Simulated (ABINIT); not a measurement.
## How the form of the self-energy moves the gap of MgO (P6_3mc)

Aim: compare treatments of exchange, screening and correlation for the gap of MgO (P6_3mc).

Program: ABINIT 10.8.3. Level of theory: PBEsol and many-body steps on it, plane waves. Results are calculated unless marked as measured.

**1. The starting structure**

It takes space group P6_3mc (No. 186, hexagonal). Conventional cell: a = 3.308 Å, b = 3.308 Å, c = 4.983 Å, α = 90.00°, β = 90.00°, γ = 120.00°. Nearest to Mg lie 4 O at 1.97 to 1.99 Å. Nearest to O lie 4 Mg at 1.97 to 1.99 Å. Farther neighbours and most contacts between anions are not listed.

Coordinates:

```cif
data_structure
_symmetry_space_group_name_H-M 'P 1'
_symmetry_Int_Tables_number 1
_cell_length_a 3.3078
_cell_length_b 3.3078
_cell_length_c 4.9829
_cell_angle_alpha 90.000
_cell_angle_beta 90.000
_cell_angle_gamma 120.000
_cell_volume 47.22
loop_
_atom_site_label
_atom_site_type_symbol
_atom_site_fract_x
_atom_site_fract_y
_atom_site_fract_z
_atom_site_occupancy
Mg1 Mg 0.33333 0.66667 0.00216 1
Mg2 Mg 0.66667 0.33333 0.50216 1
O3 O 0.33333 0.66667 0.40244 1
O4 O 0.66667 0.33333 0.90244 1
```

The cell and positions are those that the Materials Project relaxed with its own functionals (PBE, PBE+U or r2SCAN), kept fixed. This is not the form that MgO usually takes at ambient conditions.

**2. Empty states on the mesh, 3×3×2 mesh, 89 bands**

This step: ABINIT 10.8.3; DFT, PBEsol, plane waves, norm-conserving pseudopotentials.

The sums over transitions need many empty states on a uniform mesh; this step solves for them.

Input file run.abi:

```
acell 3*1.0 Angstrom
rprim 
  3.307786986490 0.000000000027 0.000000000000
  -1.653893493269 2.864627560595 0.000000000000
  0.000000000000 0.000000000000 4.982881670000
ntypat 2
znucl 12 8
natom 4
typat 1 1 2 2
xred 
  0.333333333333 0.666666666667 0.002159740000
  0.666666666667 0.333333333333 0.502159740000
  0.333333333333 0.666666666667 0.402440260000
  0.666666666667 0.333333333333 0.902440260000
pp_dirpath "pseudos"
pseudos "Mg.upf, O.upf"
ecut 38
ngkpt 3 3 2
nshiftk 1
shiftk 0 0 0
kptopt 1
chksymbreak 0
iscf -2
irdden 1
istwfk *1
nband 89
nbdbuf 8
tolwfr 1e-09
nstep 60
prtvol 0
indata_prefix "in"
outdata_prefix "out"
tmpdata_prefix "tmp"
```

Launch:

```console
OMP_NUM_THREADS=1 mpirun -n 4 abinit run.abi > log
```

Numbers of over 12 decimals in the logs are rounded to 6 here.

What it wrote:

```text
.Version 10.8.3 of ABINIT. v10.8.2 released Aug 2026.

 Symmetries : space group P6_3 m c (#186); Bravais hP (primitive hexag.)
[... echo of the input left out ...]
== DATASET  1 ==================================================================
-   mpi_nproc: 4, omp_nthreads: 1 (-1 if OMP is not activated)

--- !DatasetInfo
iteration_state: {dtset: 1, }
dimensions: {natom: 4, nkpt: 6, mband: 89, nsppol: 1, nspinor: 1, nspden: 1, mpw: 3588, }
cutoff_energies: {ecut:  38.0, pawecutdg:  -1.0, }
[...]
2.38301    2.38301    2.40675    2.44608    2.44608    2.45414    2.46406    2.46406
   2.47587    2.47587    2.52132    2.52132    2.57091    2.59533    2.61218    2.61227
   2.65232
 prteigrs : prtvol=0 or 1, do not print more k-points.

== END DATASET(S) ==============================================================
================================================================================

 -outvars: echo values of variables after computation  --------
            nband          89
             nkpt           6
          spgroup         186
 [... the other variables as echoed above ...]

 Calculation completed.
```

Run time: 12 s. Hardware: 4 MPI ranks of Arm Neoverse V2, shared host; peak memory 0.29 GiB; 48 s of CPU time.

This step gave:

```yaml
gap: 3.365 eV
k_of_the_valence_top: 0, 0, 0
k_of_the_conduction_bottom: 0, 0, 0
least_direct_gap: 3.365 eV
k_points_computed: 6
lowest_point_of_the_top_converged_band_above_the_valence_top: 64.8774 eV
```

On this mesh the gap is 3.365 eV.

The density comes from a self-consistent run that is not shown.

**3. Screening, 3×3×2 mesh, 81 bands, screening to 152.4 eV**

The RPA dielectric matrix is built and inverted for each q.

This step: RPA screening on PBEsol, plane waves, norm-conserving pseudopotentials.

Edit run.abi of step 2 so:

```diff
@@ -22,10 +22,11 @@
 chksymbreak 0
-iscf -2
-irdden 1
 istwfk *1
-nband 89
-nbdbuf 8
-tolwfr 1e-09
-nstep 60
-prtvol 0
+occopt 1
+irdwfk 1
+optdriver 3
+nband 81
+ecuteps 5.6
+inclvkb 2
+awtr 1
+symchi 1
 indata_prefix "in"
```

What it wrote:

```text
.Version 10.8.3 of ABINIT. v10.8.2 released Aug 2026.

 Symmetries : space group P6_3 m c (#186); Bravais hP (primitive hexag.)
[... echo of the input left out ...]
== DATASET  1 ==================================================================
-   mpi_nproc: 4, omp_nthreads: 1 (-1 if OMP is not activated)

--- !DatasetInfo
iteration_state: {dtset: 1, }
dimensions: {natom: 4, nkpt: 6, mband: 81, nsppol: 1, nspinor: 1, nspden: 1, mpw: 3588, }
cutoff_energies: {ecut:  38.0, pawecutdg:  -1.0, }
electrons: {nelect:   3.20000000E+01, charge:   0.00000000E+00, occopt:   1.00000000E+00, tsmear:   1.00000000E-02, }

 SCREENING: Calculation of the susceptibility and dielectric matrices

 Based on a program developped by R.W. Godby, V. Olevano, G. Onida, and L. Reining.
 Incorporated in ABINIT by V. Olevano, G.-M. Rignanese, and M. Torrent.
.Using double precision arithmetic ; gwpc =  8

[... cell and pseudopotentials left out ...]
--------------------------------------------------------------------------------

 ==== K-mesh for the wavefunctions ====
 Number of points in the irreducible wedge :     6
[... list of points left out ...]
 Together with 12 symmetry operations and time-reversal symmetry
 yields    18 points in the full Brillouin Zone.

 ==== Q-mesh for the screening function ====
 Number of points in the irreducible wedge :     6
[... list of points left out ...]
 Together with 12 symmetry operations and time-reversal symmetry
 yields    18 points in the full Brillouin Zone.

 setmesh: FFT mesh size selected  =    24x   24x   40
          total number of points  =        23040

 vcoul_init : cutoff-mode = AUXILIARY_FUNCTION
 q-points for optical limit:   1
     1)      0.000010    0.000020    0.000030

- screening: taking advantage of time-reversal symmetry
- Maximum band index for partially occupied states nbvw = 16
- Remaining bands to be divided among processors   nbcw = 65
- Number of bands treated by each node ~16

 Number of electrons calculated from density =   32.0000; Expected =   32.0000
 average of density, n =  0.100431
 r_s =    1.3346
 omega_plasma =   30.5696 [eV]

 calculating chi0 at frequencies [eV] :
  1    0.000000E+00    0.000000E+00
  2    0.000000E+00    3.056956E+01

--------------------------------------------------------------------------------
  q-point number  1        q = ( 0.000000, 0.000000, 0.000000) [r.l.u.]
--------------------------------------------------------------------------------
[... chi0 elements left out ...]
 For q-point:  0.000010 0.000020 0.000030
  dielectric constant =   3.1508
  dielectric constant without local fields =   3.3959

  Average fulfillment of the sum rule on Im[epsilon] for q-point    1 :     45.98  [%]
[... wings left out ...]
  q-point number  2        q = ( 0.333333, 0.000000, 0.000000) [r.l.u.]
--------------------------------------------------------------------------------
[... chi0 elements left out ...]
  Average fulfillment of the sum rule on Im[epsilon] for q-point    2 :     51.57  [%]

 [... 4 further q-points ...]
```

It took 8.8 s on 4 MPI ranks; peak memory 0.59 GiB; 35 s of CPU time.

Numbers from this step:

| Property | Result |
| --- | --- |
| ε∞ with local fields, on this mesh, along the program's q direction | 3.151 |
| the same without local fields | 3.396 |
| plasma frequency | 30.57 eV |
| plane waves in the screening matrix | 197 |

Local fields lower ε∞ by 7 %. On a Γ-centred mesh this coarse the value itself is usually too large, while a short band sum pulls it down.

**4. G0W0, Godby-Needs plasmon pole**

The self-energy is evaluated for the states that the input lists, and the levels follow from it, in one-shot runs by the linearised quasiparticle equation.

This step: G0W0 on PBEsol, plane waves, norm-conserving pseudopotentials.

Edit run.abi of step 3 so:

```diff
@@ -25,8 +25,15 @@
 irdwfk 1
-optdriver 3
+optdriver 4
 nband 81
+gwcalctyp 0
+ecutsigx 38
+symsigma 1
+nkptgw 1
+kptgw 
+  0.0000000000 0.0000000000 0.0000000000
+bdgw 
+  14 18
 ecuteps 5.6
-inclvkb 2
-awtr 1
-symchi 1
+irdscr 1
+ppmodel 1
 indata_prefix "in"
```

What it wrote:

```text
.Version 10.8.3 of ABINIT. v10.8.2 released Aug 2026.

 Symmetries : space group P6_3 m c (#186); Bravais hP (primitive hexag.)
[... echo of the input left out ...]
== DATASET  1 ==================================================================
-   mpi_nproc: 4, omp_nthreads: 1 (-1 if OMP is not activated)

--- !DatasetInfo
iteration_state: {dtset: 1, }
dimensions: {natom: 4, nkpt: 6, mband: 81, nsppol: 1, nspinor: 1, nspden: 1, mpw: 3588, }
cutoff_energies: {ecut:  38.0, pawecutdg:  -1.0, }
electrons: {nelect:   3.20000000E+01, charge:   0.00000000E+00, occopt:   1.00000000E+00, tsmear:   1.00000000E-02, }

 SIGMA: Calculation of the GW corrections

 Based on a program developped by R.W. Godby, V. Olevano, G. Onida, and L. Reining.
 Incorporated in ABINIT by V. Olevano, G.-M. Rignanese, and M. Torrent.
.Using double precision arithmetic ; gwpc =  8

[... cell and pseudopotentials left out ...]
--------------------------------------------------------------------------------

 ==== K-mesh for the wavefunctions ====
 Number of points in the irreducible wedge :     6
[... list of points left out ...]
 Together with 12 symmetry operations and time-reversal symmetry
 yields    18 points in the full Brillouin Zone.

 ==== Q-mesh for screening function ====
 Number of points in the irreducible wedge :     6
[... list of points left out ...]
 Together with 12 symmetry operations and time-reversal symmetry
 yields    18 points in the full Brillouin Zone.

 vcoul_init : cutoff-mode = AUXILIARY_FUNCTION
 q-points for optical limit:   1
     1)      0.000010    0.000020    0.000030
 setmesh: FFT mesh size selected  =    32x   32x   54
          total number of points  =        55296

 Number of electrons calculated from density =   32.0000; Expected =   32.0000
 average of density, n =  0.100431
 r_s =    1.3346
 omega_plasma =   30.5696 [eV]

 === KS Band Gaps ===
  >>>> For spin  1
   Minimum direct gap =   3.3649 [eV], located at k-point      :   0.0000  0.0000  0.0000
   Fundamental gap    =   3.3649 [eV], Top of valence bands at :   0.0000  0.0000  0.0000
                                       Bottom of conduction at :   0.0000  0.0000  0.0000
 SIGMA fundamental parameters:
 PLASMON POLE MODEL  1
 number of plane-waves for SigmaX                 3549
 number of plane-waves for SigmaC and W            197
 number of plane-waves for wavefunctions          3549
 number of bands                                    81
 number of independent spin polarizations            1
 number of spinorial components                      1
 number of k-points in IBZ                           6
 number of q-points in IBZ                           6
 number of symmetry operations                      12
 number of k-points in BZ                           18
 number of q-points in BZ                           18
 number of frequencies for dSigma/dE                 9
 frequency step for dSigma/dE [eV]                0.25
 number of omega for Sigma on real axis              0
 max omega for Sigma on real axis  [eV]           0.00
 zcut for avoiding poles [eV]                     0.10

 EPSILON^-1 parameters (SCR file):
 dimension of the eps^-1 matrix on file            197
 dimension of the eps^-1 matrix used               197
 number of plane-waves for wavefunctions          3549
 number of bands                                    81
 number of q-points in IBZ                           6
 number of frequencies                               2
 number of real frequencies                          1
 number of imag frequencies                          1

 matrix elements of self-energy operator (all in [eV])

 Perturbative Calculation

--- !SelfEnergy_ee
iteration_state: {dtset: 1, }
kpoint     : [   0.000,    0.000,    0.000, ]
spin       : 1
KS_gap     :    3.365
QP_gap     :    5.343
Delta_QP_KS:    1.978
data: !SigmaeeData |
     Band     E0 <VxcDFT>   SigX SigC(E0)      Z dSigC/dE  Sig(E)    E-E0       E
       14   1.814 -19.089 -24.713   4.357   0.789  -0.268 -20.089  -0.999   0.815
       15   1.814 -19.089 -24.713   4.357   0.789  -0.268 -20.089  -0.999   0.815
       16   2.259 -19.448 -24.889   4.290   0.791  -0.265 -20.358  -0.910   1.349
       17   5.624 -10.879  -6.575  -3.051   0.853  -0.173  -9.811   1.068   6.692
       18  10.677 -10.754  -5.463  -3.637   0.855  -0.170  -9.340   1.414  12.091

== END DATASET(S) ==============================================================
================================================================================

 -outvars: echo values of variables after computation  --------
           etotal      0.0000000000E+00
            nband          81
             nkpt           6
          spgroup         186
 [... the other variables as echoed above ...]

 Calculation completed.
```

The job ended after 3 s (4 MPI ranks; peak memory 0.14 GiB).

This step gave:

```yaml
g0w0_gap_on_the_points_computed: 5.343 eV
starting_gap_on_the_mesh: 3.365 eV
k_of_the_valence_top: 0, 0, 0
k_of_the_conduction_bottom: 0, 0, 0
z_at_the_valence_top: 0.791
z_at_the_conduction_bottom: 0.853
least_direct_g0w0_gap_on_the_computed_points: 5.343 eV
```

The gap on the mesh goes from 3.36 eV to 5.34 eV, a correction of +1.98 eV.

**5. G0W0, Hybertsen-Louie plasmon pole**

Edit run.abi of step 4 so:

```diff
@@ -37,3 +37,3 @@
 irdscr 1
-ppmodel 1
+ppmodel 2
 indata_prefix "in"
```

What it wrote:

```text
.Version 10.8.3 of ABINIT. v10.8.2 released Aug 2026.

 Symmetries : space group P6_3 m c (#186); Bravais hP (primitive hexag.)
[... echo of the input left out ...]
== DATASET  1 ==================================================================
-   mpi_nproc: 4, omp_nthreads: 1 (-1 if OMP is not activated)

--- !DatasetInfo
iteration_state: {dtset: 1, }
dimensions: {natom: 4, nkpt: 6, mband: 81, nsppol: 1, nspinor: 1, nspden: 1, mpw: 3588, }
cutoff_energies: {ecut:  38.0, pawecutdg:  -1.0, }
electrons: {nelect:   3.20000000E+01, charge:   0.00000000E+00, occopt:   1.00000000E+00, tsmear:   1.00000000E-02, }

 SIGMA: Calculation of the GW corrections

 Based on a program developped by R.W. Godby, V. Olevano, G. Onida, and L. Reining.
 Incorporated in ABINIT by V. Olevano, G.-M. Rignanese, and M. Torrent.
.Using double precision arithmetic ; gwpc =  8

[... cell and pseudopotentials left out ...]
--------------------------------------------------------------------------------

 ==== K-mesh for the wavefunctions ====
 Number of points in the irreducible wedge :     6
[... list of points left out ...]
 Together with 12 symmetry operations and time-reversal symmetry
 yields    18 points in the full Brillouin Zone.

 ==== Q-mesh for screening function ====
 Number of points in the irreducible wedge :     6
[... list of points left out ...]
 Together with 12 symmetry operations and time-reversal symmetry
 yields    18 points in the full Brillouin Zone.

 vcoul_init : cutoff-mode = AUXILIARY_FUNCTION
 q-points for optical limit:   1
     1)      0.000010    0.000020    0.000030
 setmesh: FFT mesh size selected  =    32x   32x   54
          total number of points  =        55296

 Number of electrons calculated from density =   32.0000; Expected =   32.0000
[...]
number of q-points in IBZ                           6
 number of symmetry operations                      12
 number of k-points in BZ                           18
 number of q-points in BZ                           18
 number of frequencies for dSigma/dE                 9
 frequency step for dSigma/dE [eV]                0.25
 number of omega for Sigma on real axis              0
 max omega for Sigma on real axis  [eV]           0.00
 zcut for avoiding poles [eV]                     0.10

 EPSILON^-1 parameters (SCR file):
 dimension of the eps^-1 matrix on file            197
 dimension of the eps^-1 matrix used               197
 number of plane-waves for wavefunctions          3549
 number of bands                                    81
 number of q-points in IBZ                           6
 number of frequencies                               2
 number of real frequencies                          1
 number of imag frequencies                          1

 matrix elements of self-energy operator (all in [eV])

 Perturbative Calculation

--- !SelfEnergy_ee
iteration_state: {dtset: 1, }
kpoint     : [   0.000,    0.000,    0.000, ]
spin       : 1
KS_gap     :    3.365
QP_gap     :    5.721
Delta_QP_KS:    2.357
data: !SigmaeeData |
     Band     E0 <VxcDFT>   SigX SigC(E0)      Z dSigC/dE  Sig(E)    E-E0       E
       14   1.814 -19.089 -24.713   3.575   0.888  -0.126 -20.909  -1.820  -0.006
       15   1.814 -19.089 -24.713   3.575   0.888  -0.126 -20.909  -1.820  -0.006
       16   2.259 -19.448 -24.889   3.563   0.889  -0.125 -21.117  -1.669   0.590
       17   5.624 -10.879  -6.575  -3.544   0.905  -0.106 -10.191   0.688   6.311
       18  10.677 -10.754  -5.463  -4.239   0.902  -0.108  -9.805   0.949  11.627

== END DATASET(S) ==============================================================
================================================================================

 -outvars: echo values of variables after computation  --------
           etotal      0.0000000000E+00
            nband          81
             nkpt           6
          spgroup         186
 [... the other variables as echoed above ...]

 Calculation completed.
```

The job ended after 2.9 s (4 MPI ranks; peak memory 0.14 GiB).

Numbers from this step:

```yaml
g0w0_gap_on_the_points_computed: 5.721 eV
starting_gap_on_the_mesh: 3.365 eV
k_of_the_valence_top: 0, 0, 0
k_of_the_conduction_bottom: 0, 0, 0
z_at_the_valence_top: 0.889
z_at_the_conduction_bottom: 0.905
least_direct_g0w0_gap_on_the_computed_points: 5.721 eV
```

Against G0W0 in ABINIT (3×3×2 mesh, 81 bands, screening to 152.4 eV, Godby-Needs plasmon pole), the gap moves by +0.378 eV.

**6. G0W0, von der Linden-Horsch plasmon pole**

Edit run.abi of step 5 so:

```diff
@@ -37,3 +37,3 @@
 irdscr 1
-ppmodel 2
+ppmodel 3
 indata_prefix "in"
```

What it wrote:

```text
.Version 10.8.3 of ABINIT. v10.8.2 released Aug 2026.

 Symmetries : space group P6_3 m c (#186); Bravais hP (primitive hexag.)
[... echo of the input left out ...]
== DATASET  1 ==================================================================
-   mpi_nproc: 4, omp_nthreads: 1 (-1 if OMP is not activated)

--- !DatasetInfo
iteration_state: {dtset: 1, }
dimensions: {natom: 4, nkpt: 6, mband: 81, nsppol: 1, nspinor: 1, nspden: 1, mpw: 3588, }
cutoff_energies: {ecut:  38.0, pawecutdg:  -1.0, }
[...]
16   2.259 -19.448 -24.889   4.066   0.869  -0.151 -20.643  -1.195   1.064
       17   5.624 -10.879  -6.575  -3.358   0.908  -0.102 -10.020   0.858   6.482
       18  10.677 -10.754  -5.463  -3.894   0.911  -0.098  -9.482   1.272  11.949

== END DATASET(S) ==============================================================
================================================================================

 -outvars: echo values of variables after computation  --------
           etotal      0.0000000000E+00
            nband          81
             nkpt           6
          spgroup         186
 [... the other variables as echoed above ...]

 Calculation completed.
```

Elapsed: 2.5 s, on 4 MPI ranks; peak memory 0.14 GiB; 9.7 s of CPU time.

This step gave:

```
G0W0 gap on the points computed              : 5.418 eV
starting gap on the mesh                     : 3.365 eV
k of the valence top                         : 0, 0, 0
k of the conduction bottom                   : 0, 0, 0
least direct G0W0 gap on the computed points : 5.418 eV
```

Against G0W0 in ABINIT (3×3×2 mesh, 81 bands, screening to 152.4 eV, Godby-Needs plasmon pole), the gap moves by +0.075 eV.

(Continued in part 2 of 2.)

[Paths, hosts, dates, memory and timing lines, banners, echoed tables and standing remarks are left out of the program output.]

[Logs are printed without paths, hosts, clocks, repeated set-up lines and the standing remarks that a program may print on its own settings, such as how far it seeks lower states.]

[Runs of the session that timed out or met a known fault of the program may be left out.]

[Hosts, paths, dates, database ids (printed as entryN), source tags and the programs' standing remarks are cut or masked in the printed files.]

[G0W0 gaps are taken among the corrected bands and points alone; a level outside them can change the order at an edge.]

[Where the unnamed code stands beside ABINIT at settings called matched, ABINIT's density can come from a denser mesh and the files from another edition; pairs whose starting gaps differed by over 0.03 eV were left out, so agreement reads better than it is.]
